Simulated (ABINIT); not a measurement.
An input for ABINIT 10.8.3.22 (patched build) (BaTe (Fm-3m)):

```
acell 3*1.0 Angstrom
rprim 
  -0.000000000000 3.493000000000 3.493000000000
  3.493000000000 -0.000000000000 3.493000000000
  3.493000000000 3.493000000000 -0.000000000000
ntypat 2
znucl 56 52
natom 2
typat 1 2
xred 
  0.000000000000 0.000000000000 0.000000000000
  0.500000000000 0.500000000000 0.500000000000
pp_dirpath "pseudos"
pseudos "Ba.upf, Te.upf"
ecut 34
ngkpt 2 2 2
nshiftk 1
shiftk 0 0 0
kptopt 1
chksymbreak 0
istwfk *1
occopt 1
irdwfk 1
optdriver 3
nband 267
ecuteps 5.3
inclvkb 2
awtr 1
symchi 1
gwcalctyp 1
nfreqre 0
nfreqim 8
gwrpacorr 1
indata_prefix "in"
outdata_prefix "out"
tmpdata_prefix "tmp"
```

The database entry behind the starting cell differs from later determinations by our own check (about 0.2 % short), so it need not match the best structure at ambient conditions.

```sh
abinit run.abi > log
```

Q: Estimate wall time and host memory on 1 MPI rank of Arm Neoverse V2, shared host.

It took 75 s; on shared hardware allow 37 s to 2.5 min. Peak host memory was 0.73 GiB.

[Paths, hosts, dates, memory and timing lines, banners, echoed tables and standing remarks are left out of the program output.]

[Logs are printed without paths, hosts, clocks, repeated set-up lines and the standing remarks that a program may print on its own settings, such as how far it seeks lower states.]

[Runs of the session that timed out or met a known fault of the program may be left out.]

[Hosts, paths, dates, database ids (printed as entryN), source tags and the programs' standing remarks are cut or masked in the printed files.]

[G0W0 gaps are taken among the corrected bands and points alone; a level outside them can change the order at an edge.]

[Where the unnamed code stands beside ABINIT at settings called matched, ABINIT's density can come from a denser mesh and the files from another edition; pairs whose starting gaps differed by over 0.03 eV were left out, so agreement reads better than it is.]
